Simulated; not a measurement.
# C_N (−1) in a 72-atom cell of AlN (P6_3mc), part 3 of 3

One charge state (−1) of a substitutional impurity in AlN (P6_3mc), run in a cell of 72 host atoms with 1 N taken out and 1 C put in.

Plane-wave PAW DFT, r2SCAN; relaxation and single points of a defect supercell at fixed charge in a uniform background.

So far. Step 3 (Levels and charges at this geometry): Under r2SCAN at the first k-point of a 2×2×2 shifted mesh, the highest filled state is spread over 5 of 72 atoms, and the lowest empty one, 5.14 eV above it, is spread over 68 of 72 atoms.

### 4. One more run at this charge

Level of this step: plane-wave PAW DFT, r2SCAN; relaxation of a defect supercell at fixed charge, one choice changed; PAW set soft_1.

The first relaxation is repeated from another random start, with a change in its input.

File qm1.try0/input.yaml:

```yaml
crystal:
  lattice:
    - [9.31956554, 9.0e-08, 0.0]
    - [-4.65978284, 8.07098046, 0.0]
    - [0.0, 0.0, 9.95647772]
  atoms:
    - { symbol: Al, position: [0.22222222, 0.11111111, 0.24960167] }
    - { symbol: Al, position: [0.11111111, 0.22222222, 0.49960167] }
    - { symbol: "N", position: [0.22222222, 0.11111111, 0.44039833] }
    - { symbol: "N", position: [0.11111111, 0.22222222, 0.19039833] }
    - { symbol: Al, position: [0.22222222, 0.11111111, 0.74960167] }
    - { symbol: Al, position: [0.11111111, 0.22222222, 0.99960167] }
    - { symbol: "N", position: [0.22222222, 0.11111111, 0.94039833] }
    - { symbol: "N", position: [0.11111111, 0.22222222, 0.69039833] }
    - { symbol: Al, position: [0.22222222, 0.44444444, 0.24960167] }
    - { symbol: Al, position: [0.11111111, 0.55555556, 0.49960167] }
    - { symbol: "N", position: [0.22222222, 0.44444444, 0.44039833] }
    - { symbol: "N", position: [0.11111111, 0.55555556, 0.19039833] }
    - { symbol: Al, position: [0.22222222, 0.44444444, 0.74960167] }
    - { symbol: Al, position: [0.11111111, 0.55555556, 0.99960167] }
    - { symbol: "N", position: [0.22222222, 0.44444444, 0.94039833] }
    - { symbol: "N", position: [0.11111111, 0.55555556, 0.69039833] }
    - { symbol: Al, position: [0.22222222, 0.77777778, 0.24960167] }
    - { symbol: Al, position: [0.11111111, 0.88888889, 0.49960167] }
    - { symbol: "N", position: [0.22222222, 0.77777778, 0.44039833] }
    - { symbol: "N", position: [0.11111111, 0.88888889, 0.19039833] }
    - { symbol: Al, position: [0.22222222, 0.77777778, 0.74960167] }
    - { symbol: Al, position: [0.11111111, 0.88888889, 0.99960167] }
    - { symbol: "N", position: [0.22222222, 0.77777778, 0.94039833] }
    - { symbol: "N", position: [0.11111111, 0.88888889, 0.69039833] }
    - { symbol: Al, position: [0.55555556, 0.11111111, 0.24960167] }
    - { symbol: Al, position: [0.44444444, 0.22222222, 0.49960167] }
    - { symbol: "N", position: [0.55555556, 0.11111111, 0.44039833] }
    - { symbol: "N", position: [0.44444444, 0.22222222, 0.19039833] }
    - { symbol: Al, position: [0.55555556, 0.11111111, 0.74960167] }
    - { symbol: Al, position: [0.44444444, 0.22222222, 0.99960167] }
    - { symbol: "N", position: [0.55555556, 0.11111111, 0.94039833] }
    - { symbol: "N", position: [0.44444444, 0.22222222, 0.69039833] }
    - { symbol: Al, position: [0.55555556, 0.44444444, 0.24960167] }
    - { symbol: Al, position: [0.44444444, 0.55555556, 0.49960167] }
    - { symbol: C, position: [0.55555556, 0.44444444, 0.44039833] }
    - { symbol: "N", position: [0.44444444, 0.55555556, 0.19039833] }
    - { symbol: Al, position: [0.55555556, 0.44444444, 0.74960167] }
    - { symbol: Al, position: [0.44444444, 0.55555556, 0.99960167] }
    - { symbol: "N", position: [0.55555556, 0.44444444, 0.94039833] }
    - { symbol: "N", position: [0.44444444, 0.55555556, 0.69039833] }
    - { symbol: Al, position: [0.55555556, 0.77777778, 0.24960167] }
    - { symbol: Al, position: [0.44444444, 0.88888889, 0.49960167] }
    - { symbol: "N", position: [0.55555556, 0.77777778, 0.44039833] }
    - { symbol: "N", position: [0.44444444, 0.88888889, 0.19039833] }
    - { symbol: Al, position: [0.55555556, 0.77777778, 0.74960167] }
    - { symbol: Al, position: [0.44444444, 0.88888889, 0.99960167] }
    - { symbol: "N", position: [0.55555556, 0.77777778, 0.94039833] }
    - { symbol: "N", position: [0.44444444, 0.88888889, 0.69039833] }
    - { symbol: Al, position: [0.88888889, 0.11111111, 0.24960167] }
    - { symbol: Al, position: [0.77777778, 0.22222222, 0.49960167] }
    - { symbol: "N", position: [0.88888889, 0.11111111, 0.44039833] }
    - { symbol: "N", position: [0.77777778, 0.22222222, 0.19039833] }
    - { symbol: Al, position: [0.88888889, 0.11111111, 0.74960167] }
    - { symbol: Al, position: [0.77777778, 0.22222222, 0.99960167] }
    - { symbol: "N", position: [0.88888889, 0.11111111, 0.94039833] }
    - { symbol: "N", position: [0.77777778, 0.22222222, 0.69039833] }
    - { symbol: Al, position: [0.88888889, 0.44444444, 0.24960167] }
    - { symbol: Al, position: [0.77777778, 0.55555556, 0.49960167] }
    - { symbol: "N", position: [0.88888889, 0.44444444, 0.44039833] }
    - { symbol: "N", position: [0.77777778, 0.55555556, 0.19039833] }
    - { symbol: Al, position: [0.88888889, 0.44444444, 0.74960167] }
    - { symbol: Al, position: [0.77777778, 0.55555556, 0.99960167] }
    - { symbol: "N", position: [0.88888889, 0.44444444, 0.94039833] }
    - { symbol: "N", position: [0.77777778, 0.55555556, 0.69039833] }
    - { symbol: Al, position: [0.88888889, 0.77777778, 0.24960167] }
    - { symbol: Al, position: [0.77777778, 0.88888889, 0.49960167] }
    - { symbol: "N", position: [0.88888889, 0.77777778, 0.44039833] }
    - { symbol: "N", position: [0.77777778, 0.88888889, 0.19039833] }
    - { symbol: Al, position: [0.88888889, 0.77777778, 0.74960167] }
    - { symbol: Al, position: [0.77777778, 0.88888889, 0.99960167] }
    - { symbol: "N", position: [0.88888889, 0.77777778, 0.94039833] }
    - { symbol: "N", position: [0.77777778, 0.88888889, 0.69039833] }
  host:
    repeats: [3, 3, 2]
    atoms:
      - { symbol: Al, position: [0.66666667, 0.33333333, 0.49920333] }
      - { symbol: Al, position: [0.33333333, 0.66666667, 0.99920333] }
      - { symbol: "N", position: [0.66666667, 0.33333333, 0.88079667] }
      - { symbol: "N", position: [0.33333333, 0.66666667, 0.38079667] }
total_charge: -1
basis:
  ecutwfc: 500
  xc_grid: 2
hamiltonian:
  xc: r2scan
  pseudopotentials: { kind: paw, paw: { folder: soft_1 } }
kpoints:
  mp_grid: { grid: [1, 1, 1], shift: [0.25, 0.25, 0.25] }
scf:
  occupations: { method: fixed }
  max_iter: 80
output:
  forces: true
  charged_corrections:
    epsilon: [4.49, 4.49, 4.72]
    static_epsilon: [8.15, 8.15, 9.65]
    defect_position: [0.555556, 0.444444, 0.440398]
relax:
  f_tol: 0.02
  max_steps: 40
  random_displacement: { amplitude: 0.1, seed: 5846 }
```

Launch:

```
dft run input.yaml --threads 4 --pin off --max-ram 7536MiB --backend cpu --events-out ev --progress --plain --runs-dir out
```

Numbers of over 12 decimals in the logs are rounded to 6 here.

The program printed:

```text
[...]
Crystal: 72 atoms, lattice volume = 748.907 Å³
Basis set: ecut = 500 eV, 18913 PW (Γ), exchange–correlation on 144×144×150 points (8 copies of the dense FFT grid, shifted against one another)
Bands: 216, of which v1, the nominal top of the filled ones, is band 144 counted from 1 (143 counted from 0)
Symmetry: 1 space group operations
k-points: 1
[...]
SCF iter   1: F=—  HF=-33310.215610 eV  |F-HF|=—  |Δ(HF+E_count)|=         —  Δρ=1.34e-1  dr2=1.73e2  dr2_τ=1.98e1  ethr=3.10e-3  ⟨swp⟩=5.0  Hψ=689  notcnv=0  defer=66
[...]
SCF iter   3: F=—  HF=-33271.286775 eV  |F-HF|=—  |Δ(HF+E_count)|=    3.33e0  Δρ=2.37e-2  dr2=2.79e0  dr2_τ=1.53e-1  ethr=3.10e-3  ⟨swp⟩=3.0  Hψ=322  notcnv=0  defer=33
automatic band count: iteration 3 solves 184 bands in place of 216: the levels show a gap, and the empty bands left out lie too high to hold charge; the band table lists the bands solved (type scf.n_extra_bands for more)
SCF iter   4: F=—  HF=-33271.581748 eV  |F-HF|=—  |Δ(HF+E_count)|=   2.95e-1  Δρ=3.36e-3  dr2=7.92e-2  dr2_τ=1.74e-2  ethr=9.67e-4  ⟨swp⟩=3.0  Hψ=337  notcnv=0  defer=36
[...]
SCF iter   8: F=-33271.572805 eV  HF=-33271.572805 eV  |F-HF|=1.55e-7  |Δ(HF+E_count)|=   2.98e-6  Δρ=1.98e-5  dr2=2.25e-6  dr2_τ=3.30e-7  ethr=3.47e-9  ⟨swp⟩=4.0  Hψ=587  notcnv=0
SCF 1 converged in 8 iterations: F = -33271.572805 eV  dr2 = 2.25e-6
[...]
relax step   1: F+E_penalty+E_count = -33271.57280533 eV  Δ(F+E_penalty+E_count) = +0.000e0 eV  max|allowed force component| = 5.006e0 eV/Å  Δτ_max = 0.0000 Å  (8 SCF iters, dr2 threshold 1.00e-5 eV, accepted)
[...]
relax step   2: F+E_penalty+E_count = -33277.87066800 eV  Δ(F+E_penalty+E_count) = -6.298e0 eV  max|allowed force component| = 2.477e0 eV/Å  Δτ_max = 0.1156 Å  (6 SCF iters, dr2 threshold 1.00e-4 eV, accepted)
[...]
relax step   5: F+E_penalty+E_count = -33280.37128233 eV  Δ(F+E_penalty+E_count) = +5.863e-4 eV  max|allowed force component| = 9.254e-2 eV/Å  Δτ_max = 0.0077 Å  (6 SCF iters, rejected (line search))
[...]
relax step   6: F+E_penalty+E_count = -33280.37208955 eV  Δ(F+E_penalty+E_count) = -2.209e-4 eV  max|allowed force component| = 3.238e-3 eV/Å  Δτ_max = 0.0014 Å  (6 SCF iters, accepted)
NSCF: frozen V_eff on 1 k-points
[...]
SCF 7 converged in 2 iterations: F = -33280.372090 eV  dr2 = 1.09e-9
[...]
SCF converged after 2 iterations
Free energy (F): -33280.372090 eV
[...]
Internal energy: -33280.372090 eV  (E = F + TS)
E sigma→0 (E₀):  -33280.372090 eV
Fermi energy:    7.671113 eV
[...]
--- Forces (eV/Å), atoms counted from 1 ---
  atom   1  Al    -0.00034905     0.00020063    -0.00022062
  atom   2  Al    -0.00048160     0.00046732     0.00136625
  [... 23 atoms left out ...]
  atom  26  Al    -0.00127478    -0.00173387     0.00173779
  [... 1 atom left out ...]
  atom  28  N     -0.00128782    -0.00023894    -0.00051172
  [... 3 atoms left out ...]
  atom  32  N     -0.00081592    -0.00063212    -0.00014039
  atom  33  Al    -0.00081583     0.00109138     0.00070393
  atom  34  Al    -0.00078633     0.00039317    -0.00093555
  atom  35  C      0.00120382    -0.00039293     0.00310180
  [... 4 atoms left out ...]
  atom  40  N     -0.00248233     0.00086704     0.00080861
  [... 17 atoms left out ...]
  atom  58  Al     0.00120598     0.00092942     0.00040832
  [... 1 atom left out ...]
  atom  60  N     -0.00031582    -0.00063534    -0.00015473
  [... 3 atoms left out ...]
  atom  64  N      0.00049508     0.00083625     0.00089845
  [... 8 atoms left out ...]
  max |Σ_I F_I| component: 3.55e-2 eV/Å
[...]
--- Band table (eV) ---
[...]
--- Relaxed structure (6 steps of the walk, 5 accepted, 0 SCFs on fresh bases) ---
  F+E_penalty+E_count = -33280.37208955 eV   max|allowed force component| = 3.238e-3 eV/Å
  atoms:
    - { symbol: Al, position: [0.223959, 0.111987, 0.250638] }
    - { symbol: Al, position: [0.112888, 0.223260, 0.499236] }
    [... 23 atoms left out ...]
    - { symbol: Al, position: [0.444885, 0.222701, 0.500590] }
    [... 1 atom left out ...]
    - { symbol: N, position: [0.444144, 0.220750, 0.186802] }
    [... 3 atoms left out ...]
    - { symbol: N, position: [0.442950, 0.218387, 0.693555] }
    - { symbol: Al, position: [0.555847, 0.444715, 0.251675] }
    - { symbol: Al, position: [0.444702, 0.555885, 0.500604] }
    - { symbol: C, position: [0.555610, 0.444945, 0.442886] }
    [... 4 atoms left out ...]
    - { symbol: N, position: [0.442926, 0.557634, 0.693536] }
    [... 17 atoms left out ...]
    - { symbol: Al, position: [0.777860, 0.555680, 0.500590] }
    [... 1 atom left out ...]
    - { symbol: N, position: [0.779813, 0.556422, 0.186799] }
    [... 3 atoms left out ...]
    - { symbol: N, position: [0.782171, 0.557618, 0.693544] }
    [... 8 atoms left out ...]
```

Elapsed: 71 s, on 4 threads of AMD EPYC 7R13 (Zen 3), shared host; peak memory 1.6 GiB.

The change under test: another random start. Keys that steer the run, such as step limits, occupations and the start, can differ too, as the input shows.

The steps of the relaxation:

| step | energy less that of the first step (eV) | largest force component (eV/Å) |
| --- | --- | --- |
| 1 | 0.0000 | 5.0063 |
| 2 | -6.2979 | 2.4774 |
| 3 | -8.7951 | 0.0973 |
| 4 | -8.7991 | 0.0280 |
| 5 | -8.7985 | 0.0925 |
| 6 | -8.7993 | 0.0032 |

Relaxation step 5 was tried and not accepted.

The atoms that moved most (Å, from the sites as typed, ahead of the random displacement, the mean shift of all atoms taken out):

| atom | dx | dy | dz | length |
| --- | --- | --- | --- | --- |
| Al37 | 0.000 | 0.000 | -0.065 | 0.065 |
| N32 | 0.003 | -0.033 | 0.028 | 0.044 |
| N64 | 0.030 | 0.014 | 0.028 | 0.044 |
| N60 | 0.014 | 0.005 | -0.039 | 0.042 |
| N28 | 0.003 | -0.014 | -0.039 | 0.042 |
| N40 | -0.025 | 0.014 | 0.028 | 0.040 |
| N36 | -0.008 | 0.005 | -0.039 | 0.040 |
| N39 | -0.003 | 0.001 | -0.036 | 0.036 |

With the change (another random start) the relaxation ends 0.000 eV below the first, level with it.

From the caveats of place-levels on the r2SCAN run of this state at a 2×2×2 shifted mesh, each cut to its opening words:

- charge −1: it parts from the run at its places by a charge that spreads by about 1.9 Å along one vector (1.7 Å or more is wide), by its potential at epsilon [4.49, 4.49, [...]

The relaxation ends 122 meV an atom lower than the displaced start, with a largest force component of 0.0032 eV/Å.

### 5. Results

- charge: −1
- total moment: none, the run has no spin polarisation
- energy gained in the first finished relaxation of this state as set up: 2.26 eV, from the randomly displaced start
- largest displacement from the ideal sites: 0.07 Å
- neighbours of C35: Al 1.88, Al 1.88, Al 1.88, Al 1.90, Al 2.99, N 3.09, N 3.09, N 3.09, N 3.12, N 3.13, N 3.13, N 3.13, N 3.13, N 3.13 Å
- move of C35 off its site: 0.02 Å
- highest filled state at the first k-point: spread over 5 of 72 atoms
- lowest empty state at the first k-point: 5.14 eV above it, spread over 68 of 72 atoms

In words: At charge −1 the cell relaxes by 2.26 eV from its start (a figure that depends in part on that start) in its first finished relaxation; after the last one (r2SCAN) atoms stand up to 0.07 Å from the ideal sites; at the first k-point the highest filled state is spread over 5 of 72 atoms and the lowest empty one lies 5.14 eV above it. place-levels (r2SCAN) holds charge −1 at 0 μB, and puts (0/−1) at 1.21 eV above the valence top, with a gap of 4.88 eV. The energy fell by 2.258 eV from the randomly displaced start; against the sites as typed, Al37 ends farthest off, by 0.07 Å, once the mean shift is taken out. Against a neutral run at the same places, place-levels reads the difference in charge as wide (1.89 Å where it is widest against the cell, wide from 1.72 Å); the carrier so read can be that of either run. With the change (another random start) the relaxation ends 0.000 eV below the first, level with it. Keep in mind: r2SCAN makes the gap too small and tends to spread out bound carriers.

[Logs are printed without paths, hosts, clocks, repeated set-up lines and the standing remarks that a program may print on its own settings, such as how far it seeks lower states.]

[Hosts, paths, dates, database ids (printed as entryN), source tags and the programs' standing remarks are cut or masked in the printed files.]

[A defect's name tells the site on which it was built; relaxed atoms can leave that site.]

[For some hosts the program warned that the k-mesh of the response run may be too coarse for force constants and the static dielectric constant; such warnings are not shown here.]
